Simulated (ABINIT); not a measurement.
# Phonons of CsH (Fm-3m) against volume, part 3 of 5

Wanted: mode Grüneisen parameters of CsH (Fm-3m).

ABINIT 10.8.3; DFT LDA, scalar-relativistic, plane waves, PseudoDojo norm-conserving pseudopotentials.

So far, highest frequency (cm⁻¹): step 9 (dispersion) 740.

The database entry behind the starting cell differs from later determinations by our own check (0.1 to 0.3 % short, probably kX units), so it need not match the best structure at ambient conditions.

## Step 10: Sums over the zone

Sums over the zone need many more wavevectors than were solved, so the interpolation is sampled on a dense mesh.

The input, anaddb.abi:

```
ddb_filepath "all_DDB"
output_file "anaddb.abo"
outdata_prefix "anaddb"
ifcflag 1
ngqpt 2 2 2
nqshft 1
q1shft 0.0 0.0 0.0
asr 1
chneut 1
dipdip 1
dipquad 0
quadquad 0
prtdos 2
ng2qpt 13 13 13
dosdeltae 4.5563e-06
ntemper 11
temperinc 100.0
tempermin 0.0
```

Started as:

```sh
OMP_NUM_THREADS=1 anaddb anaddb.abi > anaddb.log
```

Numbers of over 12 decimals in the logs are rounded to 6 here.

anaddb.abo, the main output file:

```text
-outvars_anaddb: echo values of input variables ----------------------

 Flags :
     ifcflag         1
 Miscellaneous information :
         asr         1
 Interatomic Force Constants Inputs :
      dipdip         1
     dipquad         0
    quadquad         0
      ifcana         0
      ifcout         0
 Description of grid 1 :
        brav         1
       ngqpt         2         2         2
      nqshft         1
      q1shft
                     0.00000000E+00  0.00000000E+00  0.00000000E+00
 Phonon DOS information :
   dosdeltae  4.55630000E-06
    dossmear  4.55633525E-06
 Description of grid 2 (Fourier interp. or BZ sampling):
      ng2qpt        13        13        13
      ngrids         4
      q2shft         0.00000000E+00  0.00000000E+00  0.00000000E+00

================================================================================

 read the DDB information and perform some checks

  ==== Info on the Cryst% object ====
 Real(R)+Recip(G) space primitive vectors, cartesian coordinates (Bohr,Bohr^-1):
 R(1)= -5.7587431  0.0000000  5.7587431  G(1)= -0.0868245 -0.0868245  0.0868245
 R(2)=  0.0000000  5.7587431  5.7587431  G(2)=  0.0868245  0.0868245  0.0868245
 R(3)= -5.7587431  5.7587431  0.0000000  G(3)= -0.0868245  0.0868245 -0.0868245
 Unit cell volume ucvol=  3.8195579E+02 bohr^3
 Angles (23,13,12)=  6.00000000E+01  6.00000000E+01  6.00000000E+01 degrees
 Time-reversal symmetry is present
 Reduced atomic positions [iatom, xred, symbol]:
    1)    0.0000000  0.0000000  0.0000000  Cs
    2)    0.5000000  0.5000000  0.5000000   H

 DDB file with 3 blocks has been read.

================================================================================

 Dielectric Tensor and Effective Charges

 anaddb : Zero the imaginary part of the Dynamical Matrix at Gamma,
   and impose the ASR on the effective charges

 The violation of the charge neutrality conditions
 by the effective charges is as follows :
    atom        electric field
 displacement     direction
       1               1       -0.004324        0.000000
       1               2       -0.000000        0.000000
       1               3        0.000000        0.000000
       2               1       -0.000000        0.000000
       2               2       -0.004324        0.000000
       2               3        0.000000        0.000000
       3               1        0.000000        0.000000
       3               2       -0.000000        0.000000
       3               3       -0.004324        0.000000

 Effective charge tensors after
 imposition of the charge neutrality (if requested by user),
 and eventual restriction to some part :
   atom    displacement
         1         1    1.156715E+00   -3.402611E-17    3.411931E-17
         1         2   -3.402611E-17    1.156715E+00    3.393291E-17
         1         3    3.402611E-17   -3.402611E-17    1.156715E+00
         2         1   -1.156715E+00    3.402611E-17   -3.411931E-17
         2         2    3.402611E-17   -1.156715E+00   -3.393291E-17
         2         3   -3.402611E-17    3.402611E-17   -1.156715E+00
 Now, the imaginary part of the dynamical matrix is zeroed

================================================================================

 Calculation of the interatomic forces

       Homogeneous q point set in the B.Z.
 Grid q points  :        8
  1)   0.00000000E+00  0.00000000E+00  0.00000000E+00
  2)   5.00000000E-01  0.00000000E+00  0.00000000E+00
  3)   0.00000000E+00  5.00000000E-01  0.00000000E+00
  4)   5.00000000E-01  5.00000000E-01  0.00000000E+00
  5)   0.00000000E+00  0.00000000E+00  5.00000000E-01
  6)   5.00000000E-01  0.00000000E+00  5.00000000E-01
  7)   0.00000000E+00  5.00000000E-01  5.00000000E-01
  8)   5.00000000E-01  5.00000000E-01  5.00000000E-01

 The interatomic forces have been obtained

================================================================================

 Calculation of phonon density of states

 Average speed of sound partial sums:     0.7484908121E-03 (at units)
-                                   =           1.6375 [km/s]

 Debye frequency from partial sums:     0.4020984796E-03 (Ha)
-                                 =     0.2645680900E+01 (THz)
-Debye temperature from partial sums:     0.1269726574E+03 (K)

 Average speed of sound:     0.9104455348E-03 (at units)
-                      =           1.9918 [km/s]

 Debye frequency from DOS:     0.4891025506E-03 (Ha)
-                        =     0.3218140188E+01 (THz)
-Debye temperature from DOS:     0.1544463700E+03 (K)

-
```

Run time: 1.6 s. Hardware: 1 thread of Arm Neoverse V1, shared host.

This step gave:

| Item | Value |
| --- | --- |
| share of modes beyond 3i cm⁻¹ on the dense interpolated mesh | 0 |
| zero-point energy per atom | 56.79 meV |
| heat capacity at 300 K | 19.41 J/(mol atoms K) |
| vibrational entropy at 300 K | 35.84 J/(mol atoms K) |

The phonon density of states has structure finer than the step of the table below, so its rows give means over 25 cm⁻¹, whole bins alone (the curve runs from -30 to 770 cm⁻¹). Peaks (cm⁻¹: height): 40.0: 0.149, 60.0: 0.0861, 520.0: 0.0407.

Tetrahedra. Phonon density of states against wavenumber; means over each step:

```csv
wavenumber (cm⁻¹),phonon density of states (1/cm⁻¹/cell)
0,3.6e-4
25,0.0378
50,0.0770
75,0.00460
100,0
125,0
150,0
175,0
200,0
225,0
250,0
275,0
300,0
325,0
350,0
375,0
400,0
425,0
450,1.7e-4
475,0.00334
500,0.0175
525,0.0338
550,0.0274
575,0.00526
600,0.00402
625,0.00446
650,0.00491
675,0.00568
700,0.00705
725,0.00620
750,4.0e-5
```

Harmonic thermodynamic functions per atom, summed over the density of states scaled to three modes an atom; melting is ignored. Thermodynamic functions:

```csv
T (K),F_vib (meV/atom),S (J/mol-atom/K),C_V (J/mol-atom/K)
0,56.79,0,0
50,54.4,10.95,10.91
100,46.44,19.03,12.34
200,21.39,28.63,16.09
300,-12.15,35.84,19.41
400,-52.43,41.71,21.35
500,-98.27,46.61,22.48
600,-148.8,50.77,23.16
700,-203.3,54.38,23.6
800,-261.4,57.55,23.9
900,-322.5,60.38,24.11
1000,-386.4,62.92,24.26
```

At 300 K the heat capacity has reached 78 % of the Dulong-Petit value.

## Step 11: Ground state, volume × 0.98

First-order wavefunctions inherit every error of the ground state, hence the very tight tolvrs.

The input, gs.abi:

```
# ground state
tolvrs 1.0d-16
prtden 1
prtwf 1

# basis, mesh and filling
ecut 31.0
ngkpt 6 6 6
nshiftk 1
shiftk 0.0 0.0 0.0
istwfk *1
occopt 1
nband 5
nstep 100
diemac 9.0
prtebands 0
prtgsr 0

# cell and atoms
acell 3*1.0 Angstrom
rprim 
    -3.026942649 0.0 3.026942649
    0.0 3.026942649 3.026942649
    -3.026942649 3.026942649 0.0
ntypat 2
znucl 55 1
natom 2
typat 1 2
xred 
    0.0 0.0 0.0
    0.5 0.5 0.5
pp_dirpath "./pseudo"
pseudos "Cs.upf, H.upf"
```

Started as:

```sh
OMP_NUM_THREADS=1 mpirun -n 4 abinit gs.abi > gs.log
```

gs.abo, the main output file:

```text
[banners, grids, parts of the stress and lines that vanish by symmetry left out]
- input  file    -> gs.abi
- output file    -> gs.abo
- root for input  files -> gsi
[...]
Symmetries : space group Fm -3 m (#225); Bravais cF (face-center cubic)
[...]
mpw =        3119          nfft =       91125          nkpt =          16
[...]
== DATASET  1 ==================================================================
[...]
cutoff_energies: {ecut:  31.0, pawecutdg:  -1.0, }
[...]
ETOT  1  -24.002094363409    -2.400E+01 2.836E-02 2.345E+02
 ETOT  2  -24.027577220070    -2.548E-02 4.149E-05 3.499E+00
 ETOT  3  -24.028204846567    -6.276E-04 9.843E-06 2.239E-01
 ETOT  4  -24.028220936267    -1.609E-05 6.361E-07 3.248E-04
 ETOT  5  -24.028221002201    -6.593E-08 1.612E-08 5.702E-05
[...]
ETOT 13  -24.028221009025    -3.588E-13 4.651E-18 1.368E-16
 ETOT 14  -24.028221009025     2.380E-13 4.485E-19 3.937E-18
 At SCF step   14       vres2   =  3.94E-18 < tolvrs=  1.00E-16 =>converged.
[...]
sigma(1 1)= -7.54726397E-06  sigma(3 2)=  0.00000000E+00
  sigma(2 2)= -7.54726397E-06  sigma(3 1)=  0.00000000E+00
  sigma(3 3)= -7.54726397E-06  sigma(2 1)=  0.00000000E+00
[...]
convergence: {deltae:  2.380E-13, res2:  3.937E-18, residm:  4.485E-19, diffor: null, }
etotal    :  -2.40282210E+01
[...]
sigma(1 1)= -7.54726397E-06  sigma(3 2)=  0.00000000E+00
  sigma(2 2)= -7.54726397E-06  sigma(3 1)=  0.00000000E+00
  sigma(3 3)= -7.54726397E-06  sigma(2 1)=  0.00000000E+00
[...]
- sigma(1 1)= -2.22048172E-01  sigma(3 2)=  0.00000000E+00
- sigma(2 2)= -2.22048172E-01  sigma(3 1)=  0.00000000E+00
- sigma(3 3)= -2.22048172E-01  sigma(2 1)=  0.00000000E+00
[...]
fcart     -0.0000000000E+00 -0.0000000000E+00 -0.0000000000E+00
           strten     -7.5472639690E-06 -7.5472639690E-06 -7.5472639690E-06
================================================================================

[key lines of the parts left out:]
pressure_GPa:   2.2205E-01
```

It took 6.4 s on 4 MPI ranks; 25 s of CPU time.

Read from the output:

```
volume per atom : 27.73 Å³
pressure        : 0.2220 GPa
```

## Step 12: Zone-centre response, volume × 0.98

The derivative of the wavefunctions by k comes first, since the response to a field is built on it; then the field and the displacements that symmetry doesn't supply are solved at q = 0.

It reads the wavefunctions written in step 11.

The input, dfpt_gamma.abi:

```
ndtset 2

# common to the responses
getwfk_filepath "gso_WFK"
kptopt 2
nqpt 1
qpt 0.0 0.0 0.0
asr 0
chneut 0

# d/dk
rfelfd1 2
rfdir1 1 1 1
iscf1 -3
tolwfr1 1.0d-20

# displacements, field
rfphon2 1
rfatpol2 1 2
rfdir2 1 1 1
rfelfd2 3
getddk2 1
tolvrs2 1.0d-10
prtwf2 0

# basis, mesh and filling
ecut 31.0
ngkpt 6 6 6
nshiftk 1
shiftk 0.0 0.0 0.0
istwfk *1
occopt 1
nband 5
nstep 100
diemac 9.0
prtebands 0
prtgsr 0

# cell and atoms
acell 3*1.0 Angstrom
rprim 
    -3.026942649 0.0 3.026942649
    0.0 3.026942649 3.026942649
    -3.026942649 3.026942649 0.0
ntypat 2
znucl 55 1
natom 2
typat 1 2
xred 
    0.0 0.0 0.0
    0.5 0.5 0.5
pp_dirpath "./pseudo"
pseudos "Cs.upf, H.upf"
```

Started as:

```sh
OMP_NUM_THREADS=1 mpirun -n 4 abinit dfpt_gamma.abi > dfpt_gamma.log
```

dfpt_gamma.abo, the main output file:

```text
[banners, grids, parts of the stress and lines that vanish by symmetry left out]
- input  file    -> dfpt_gamma.abi
- output file    -> dfpt_gamma.abo
- root for input  files -> dfpt_gammai
[...]
DATASET    1 : space group Fm -3 m (#225); Bravais cF (face-center cubic)
[...]
nfft =       91125          nkpt =         112
[...]
DATASET    2 : space group Fm -3 m (#225); Bravais cF (face-center cubic)
[...]
nfft =       91125          nkpt =         112
[...]
== DATASET  1 ==================================================================
[...]
cutoff_energies: {ecut:  31.0, pawecutdg:  -1.0, }
[...]
-  1.00000   1.00000  180309                  znucl, zion, pspdat
[...]
Perturbation : derivative vs k along direction   1
[...]
-ETOT  1  -10.288919360808     -1.029E+01 9.220E-02 0.000E+00
 ETOT  2  -10.295175957544     -6.257E-03 5.150E-04 0.000E+00
[...]
3    4   3    2        -1.1648069561         0.0000000000
  Phonon wavevector (reduced coordinates) :  0.00000  0.00000  0.00000
 Phonon energies in Hartree :
[...]
Phonon frequencies in cm-1    :
-  4.234382E-02  4.234487E-02  4.234797E-02  4.674364E+02  4.674364E+02
-  4.674364E+02
  Phonon at Gamma, with non-analyticity in the
[...]
Phonon energies in Hartree :
[...]
Phonon frequencies in cm-1    :
-  4.234382E-02  4.234487E-02  1.342983E-01  4.674364E+02  4.674364E+02
-  7.367814E+02
  Phonon at Gamma, with non-analyticity in the
[...]
Phonon energies in Hartree :
[...]
Phonon frequencies in cm-1    :
-  4.234382E-02  4.234797E-02  1.342974E-01  4.674364E+02  4.674364E+02
-  7.367814E+02
  Phonon at Gamma, with non-analyticity in the
[...]
Phonon energies in Hartree :
[...]
Phonon frequencies in cm-1    :
-  4.234487E-02  4.234797E-02  1.342970E-01  4.674364E+02  4.674364E+02
-  7.367814E+02
[...]
fcart2     0.0000000000E+00  0.0000000000E+00  0.0000000000E+00
           strten2     0.0000000000E+00  0.0000000000E+00  0.0000000000E+00
================================================================================
```

The job ended after 2.1 min (4 MPI ranks).

Numbers from this step:

| Quantity | Value |
| --- | --- |
| miss of the charge sum rule | 0.004753 e |
| largest acoustic frequency at the zone centre before the sum rule | 0.04 cm⁻¹ |
| highest optical zone-centre mode (no LO-TO term) | 467.4 cm⁻¹ |
| lowest optical zone-centre mode | 467.4 cm⁻¹ |
| mean high-frequency dielectric constant | 3.709 |
| largest Born charge in size (third of the trace) | 1.165 e |

Born charge (rows field, columns displacement), before the sum rule (e), principal values of the symmetric part by kind of site:

```csv
atom,atoms with these values,low,middle,high,mean
Cs1,1,1.16,1.16,1.16,1.16
H2,1,-1.16,-1.16,-1.16,-1.16
```

In full for H2:

```
-1.16  0.00  0.00
 0.00 -1.16  0.00
 0.00  0.00 -1.16
```

## Step 13: Phonons on a q mesh, volume × 0.98

Linear response treats each wavevector in the unit cell, with no supercell; the 2×2×2 mesh fixes the range of the force constants to be had.

The input, dfpt_q.abi:

```
ndtset 2

# wavevectors
qpt1 0.5 0.0 0.0
qpt2 0.5 0.5 0.0

# displacements
getwfk_filepath "gso_WFK"
getwfq_filepath "gso_WFK"
kptopt 3
nqpt 1
rfphon 1
rfatpol 1 2
rfdir 1 1 1
tolvrs 1.0d-10
prtwf 0

# basis, mesh and filling
ecut 31.0
ngkpt 6 6 6
nshiftk 1
shiftk 0.0 0.0 0.0
istwfk *1
occopt 1
nband 5
nstep 100
diemac 9.0
prtebands 0
prtgsr 0

# cell and atoms
acell 3*1.0 Angstrom
rprim 
    -3.026942649 0.0 3.026942649
    0.0 3.026942649 3.026942649
    -3.026942649 3.026942649 0.0
ntypat 2
znucl 55 1
natom 2
typat 1 2
xred 
    0.0 0.0 0.0
    0.5 0.5 0.5
pp_dirpath "./pseudo"
pseudos "Cs.upf, H.upf"
```

Started as:

```sh
OMP_NUM_THREADS=1 mpirun -n 4 abinit dfpt_q.abi > dfpt_q.log
```

dfpt_q.abo, the main output file:

```text
[banners, grids, parts of the stress and lines that vanish by symmetry left out]
- input  file    -> dfpt_q.abi
- output file    -> dfpt_q.abo
- root for input  files -> dfpt_qi
[...]
DATASET    1 : space group Fm -3 m (#225); Bravais cF (face-center cubic)
[...]
nfft =       91125          nkpt =         216
[...]
DATASET    2 : space group Fm -3 m (#225); Bravais cF (face-center cubic)
[...]
nfft =       91125          nkpt =         216
[...]
== DATASET  1 ==================================================================
[...]
cutoff_energies: {ecut:  31.0, pawecutdg:  -1.0, }
[...]
Perturbation : displacement of atom   1   along direction   1
[...]
-ETOT  1   1.549138     -7.199E+02 3.043E+00 2.018E+03
 ETOT  2   1.130981     -4.182E-01 7.097E-03 3.890E+01
 ETOT  3   1.125969     -5.012E-03 2.936E-04 6.872E+01
 ETOT  4   1.122501     -3.468E-03 2.692E-05 3.409E-01
 ETOT  5   1.122461     -4.012E-05 3.406E-06 8.563E-02
[...]
== DATASET  2 ==================================================================
[...]
cutoff_energies: {ecut:  31.0, pawecutdg:  -1.0, }
[...]
Perturbation : displacement of atom   1   along direction   1
[...]
-ETOT  1   1.379416     -6.842E+02 3.037E+00 6.489E+02
[...]
At SCF step   10       vres2   =  7.90E-11 < tolvrs=  1.00E-10 =>converged.
[...]
Perturbation : displacement of atom   2   along direction   1
[...]
-ETOT  1   1.310284     -6.245E+01 2.767E-01 7.295E+03
[...]
ETOT 11  0.641260      5.969E-13 1.809E-13 1.210E-10
 ETOT 12  0.641260     -5.414E-12 1.348E-14 2.635E-12
 At SCF step   12       vres2   =  2.63E-12 < tolvrs=  1.00E-10 =>converged.
[...]
Phonon wavevector (reduced coordinates) :  0.50000  0.50000  0.00000
 Phonon energies in Hartree :
[...]
Phonon frequencies in cm-1    :
-  2.543753E+01  2.543753E+01  5.602105E+01  4.854954E+02  4.854954E+02
-  5.297090E+02
[...]
strten1     0.0000000000E+00  0.0000000000E+00  0.0000000000E+00
           strten2     0.0000000000E+00  0.0000000000E+00  0.0000000000E+00
================================================================================
```

Wall time 3.3 min (4 MPI ranks); 13 min of CPU time.

Read from the output:

```
lowest mode on the q mesh (acoustic ones at the zone centre apart) : 25.44 cm⁻¹
```

Frequencies (cm⁻¹) before the sum rule at the irreducible wavevectors but Γ, which is solved apart; negative means imaginary. Frequencies by wavevector:

```csv
q (fractions),star,mode 1,mode 2,mode 3,mode 4,mode 5,mode 6
0.5 0 0,4,43.04,43.04,64.72,584.9,584.9,753.3
0.5 0.5 0,3,25.44,25.44,56.02,485.5,485.5,529.7
```

(Part 3 of 5 ends here.)

[Host names and launcher messages were left out of these logs when they were recorded.]

[Logs are printed without paths, hosts, clocks, repeated set-up lines and the standing remarks that a program may print on its own settings, such as how far it seeks lower states.]

[Hosts, paths, dates, database ids (printed as entryN), source tags and the programs' standing remarks are cut or masked in the printed files.]
